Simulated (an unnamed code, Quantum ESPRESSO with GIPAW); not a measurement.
# Solid-state NMR of AlO(OH) by GIPAW, part 2 of 2

Aim: the magnetic shielding tensor of every site in AlO(OH) and the field gradients at its nuclei.

Quantum ESPRESSO with GIPAW; PBEsol.

So far. Step 3 (Shieldings): In this run the largest span is that of Al(2) (site symmetry 1), with principal values 450.4, 471.9 and 576.7 ppm.

**4. Electric field gradients**

Level of this step: DFT, PBEsol, plane-wave PAW, default files, scalar-relativistic, field gradients (unnamed code).

2H, 27Al and 17O have a quadrupole moment, which couples to the field gradient and broadens the lines. The gradient is a property of the ground-state density and needs no response; it is taken from a second code that counts the whole PAW charge. C_Q = eQV_zz/h, with Q = 0.00285783 barn for 2H, 0.1466 barn for 27Al, -0.02558 barn for 17O.

This step: DFT, PBEsol, plane-wave PAW, default files (PAW set soft_2), scalar-relativistic, field gradients (unnamed code), on the same atoms.

Input file input.yaml:

```yaml
crystal:
  lattice:
    - [2.962709, 0.0, 0.0]
    - [0.023778, 3.738134, 0.0]
    - [1.373221, 1.143172, 6.564754]
  atoms:
    - { symbol: Al, position: [0.6990438435, 0.2024531884, 0.6359826855] }
    - { symbol: Al, position: [0.3724795324, 0.7961576823, 0.3290937999] }
    - { symbol: O, position: [0.1031041556, 0.1469246516, 0.8168505104] }
    - { symbol: O, position: [0.9329010436, 0.8474053105, 0.192570193] }
    - { symbol: O, position: [0.2742302288, 0.2659249853, 0.4414186708] }
    - { symbol: O, position: [0.6174091049, 0.7070340963, 0.6204960332] }
    - { symbol: H, position: [0.0292202162, 0.0407145857, 0.9712844974] }
    - { symbol: H, position: [0.334755875, 0.6750415, 0.7314886098] }
kpoints:
  mp_grid: { grid: [6, 5, 3] }
scf:
  occupations: { method: fixed }
hamiltonian:
  xc: pbesol
output:
  forces: false
  stress: false
  efg:
    quadrupole_moments_barn: { Al: 0.1466, O: -0.02558, H: 0.00285783 }
```

The run is started by

```bash
$ dft run input.yaml --threads 4 --pin off --max-ram 8192MiB --backend cpu --events-out ev --progress --plain --runs-dir out
```

Log:

```text
[... set-up, SCF cycles and energies left out ...]
--- PAW observables at the nuclei: V_zz in 10²¹ V/m², potentials from the cell's mean, atoms counted from 1 ---
  atom   1  Al V_zz =    -1.106130   η = 0.4987   by run symmetry: allowed   C_q = -3.9210 MHz
  atom   2  Al V_zz =    -4.985102   η = 0.2015   by run symmetry: allowed   C_q = -17.6710 MHz
  atom   3  O  V_zz =    +7.143801   η = 0.9783   by run symmetry: allowed   C_q = -4.4186 MHz
  atom   4  O  V_zz =    -5.476590   η = 0.0896   by run symmetry: allowed   C_q = +3.3874 MHz
  atom   5  O  V_zz =    -3.653468   η = 0.7668   by run symmetry: allowed   C_q = +2.2597 MHz
  atom   6  O  V_zz =    +9.247980   η = 0.4890   by run symmetry: allowed   C_q = -5.7201 MHz
  atom   7  H  V_zz =    +1.950853   η = 0.1223   by run symmetry: allowed   C_q = +0.1348 MHz
  atom   8  H  V_zz =    +3.130512   η = 0.0462   by run symmetry: allowed   C_q = +0.2163 MHz
[the lines on potentials at the nuclei are left out]
```

Run time: 1.8 s. Hardware: 4 threads of Arm Neoverse V2, shared host; peak memory 0.39 GiB; 6.4 s of CPU time.

gipaw.x (job efg) gives them too; on PAW files it lacks the augmentation charge of neighbouring atoms. V_zz in 10²¹ V/m²:

```csv
site,unnamed code,gipaw.x,"η_Q, first","η_Q, second"
Al(1),-1.106,-0.849,0.50,0.28
Al(2),-4.985,-4.891,0.20,0.10
O(1),7.144,6.935,0.98,0.99
O(2),-5.477,-5.381,0.09,0.02
O(3),-3.653,-3.663,0.77,0.76
O(4),9.248,9.164,0.49,0.47
H(1),1.951,3.098,0.12,0.08
H(2),3.131,4.023,0.05,0.08
```

Among gradients over 0.05 the ratio is farthest from one on H(1), by 59 %; the first column is used below.

Among nuclei of half-integer spin the second-order effect is largest for 27Al on Al(2) (spin 5/2, C_Q -17.67 MHz): at 9.4 T it moves the centre of gravity of the MAS line by -174 ppm from δ_iso, and by a quarter of that at twice the field, by δ_Q = −(3/40)(C_Q/ν0)²(1 + η²/3)[I(I+1) − 3/4]/[I²(2I−1)²] × 10⁶ ppm with ν0 = 104.4 MHz.

**5. NMR parameters by site**

A shielding is counted from the bare nucleus and a shift from a reference compound, with the opposite sign. A fitted line does better than one reference, as its slope takes up part of the functional's error. For ¹H and ⁷Li, with little paramagnetic shielding, slope and scatter come mostly from geometry, vibration and the shape term.

To turn shieldings into shifts, lines fitted to measured solids are used. 1H: δ = (29.71 − σ) / 1.204, zero at TMS, fitted to 11 measured values, from Ca(BH4)2, Ca(OH)2, CsH2PO4, LiBH4, LiH, MgH2, NaH, NaOH and NH4H2PO4, with a scatter of 0.61 ppm r.m.s., with σ taken with the shape term of a sphere (8.1 ppm here). Kinds of site that fitted badly were split off after the misses were seen, so the scatter is that of the points kept.

Covalently bonded atoms count as neighbours within 1.18 times the sum of their radii. Otherwise a cation's neighbours lie within 1.2 times its shortest bond (1.3 for large cations, each anion's radius taken off where they differ), and an anion's are the cations that count it.

```csv
site,atom no.,atoms in cell,surroundings,bonds (Å),δ_iso (ppm),C_Q (MHz),η_Q
Al(1),1,1,AlO6,1.87 to 1.99,-,-3.92,0.50
Al(2),2,1,AlO4,1.73 to 2.03,-,-17.67,0.20
O(1),3,1,hydroxyl; 3 neighbours,1.04 to 1.93,-,-4.42,0.98
O(2),4,1,"bridging Al-O-Al, 118°",1.73 to 1.74,-,3.39,0.09
O(3),5,1,"bridging Al-O-Al, 136°; 4 neighbours",1.92 to 2.03,-,2.26,0.77
O(4),6,1,hydroxyl; 3 neighbours,1.00 to 1.89,-,-5.72,0.49
H(1),7,1,"bound to O, H bond to O at 1.53 Å",1.038,10.19,0.135,0.12
H(2),8,1,bound to O,1.001,6.16,0.216,0.05
```

By surroundings the Al shieldings are 4-coordinate: 499.7; 6-coordinate: 535.7 ppm. By surroundings the O shieldings are bridging Al-O-Al: 145.5 to 198.5; hydroxyl: 163.8 to 186.4 ppm. The 2 H sites spread over 4.85 ppm in shielding, from H(1) (least shielded) to H(2).

Simulated spectrum: 1H MAS at 60 kHz, 7.05 T (300.2 MHz), lines broadened by 0.5 ppm; rigid lattice, with dipolar and J couplings left out. Lines over 1.5 % of the strongest (ppm: area): 10.19: 1.00, 6.16: 1.00.

At this broadening the 2 isotropic lines are resolved; in a real sample the residual dipolar coupling among these abundant spins may hide that.

Simulated spectrum: 27Al fast MAS, 23.5 T (260.9 MHz), central transition to second order, lines broadened by 1 ppm; the axis counts ppm from the isotropic position of Al(1), as −Δσ; rigid lattice, with dipolar and J couplings and satellite transitions left out.

offset (ppm), intensity and a bar:
```
     36.3       0.00 
     33.9       0.00 
     31.5       0.00 
     29.2       0.04 #
     27.0       0.05 ##
     24.7       0.06 ##
     22.3       0.09 ###
     21.7       0.09 ###
     20.1       0.07 ##
     17.8       0.05 ##
     15.4       0.05 #
     13.2       0.04 #
     10.9       0.04 #
      8.5       0.04 #
      6.1       0.04 #
      4.0       0.05 #
      1.6       0.06 ##
     -0.7       0.82 #########################
     -1.5       1.00 ##############################
     -2.9       0.33 ##########
     -5.3       0.07 ##
     -7.6       0.04 #
     -9.8       0.04 #
    -12.2       0.01 
    -14.5       0.01 
    -16.9       0.01 
    -19.1       0.01 
    -21.4       0.01 
    -23.8       0.01 
    -26.0       0.01 
    -28.3       0.01 
    -30.7       0.01 
    -32.9       0.00 
    -35.2       0.00 
    -37.6       0.00 
    -39.8       0.00
```

Most prominent maxima (ppm: height): 21.7: 0.09, -1.5: 1.00.

**6. Results**

```json
{
  "1H shift": "10.19, 6.16 ppm",
  "2H size of C_Q": "0.135, 0.216 MHz",
  "27Al shielding without shape term": "499.7, 535.7 ppm",
  "27Al size of C_Q": "17.67, 3.92 MHz",
  "17O shielding without shape term": "145.5, 163.8, 186.4, 198.5 ppm",
  "17O size of C_Q": "2.26, 5.72, 4.42, 3.39 MHz"
}
```

In words: 1H has 2 sites, in the ratio 1:1: H(1) (bound to O, H bond to O at 1.53 Å) at a shift of 10.19 and H(2) (bound to O) at a shift of 6.16 ppm. No sound run at another cutoff or mesh is at hand, so convergence rests on the f-sum rule and on experience with these files. Hydrogen's values are less sure: spans of ¹H carry errors of some ppm on PAW files, the bulk susceptibility matters on its narrow scale, and it is treated as a fixed classical nucleus at 0 K. In PBE checks against another PAW code, field gradients made this way came out 2 to 6 % larger on O (three silicas and corundum) and 10 % smaller on Al (corundum alone). This build of gipaw.x prints that it is not audited and that its numbers are no references by themselves. It also reports spline_ps as false although the input sets it; why was not traced.

[Banner, clock, file and message-heading lines were taken out of the pw.x and gipaw.x logs.]

[Logs are printed without paths, hosts, clocks, repeated set-up lines and the standing remarks that a program may print on its own settings, such as how far it seeks lower states.]

[Hosts, paths, dates, database ids (printed as entryN), source tags and the programs' standing remarks are cut or masked in the printed files.]

[Where no reference line passes its bar on scatter, no shift is given, so a measured shift of this compound may stand uncompared.]

[This study's Quantum ESPRESSO runs used a patched development version (8.0dev).]
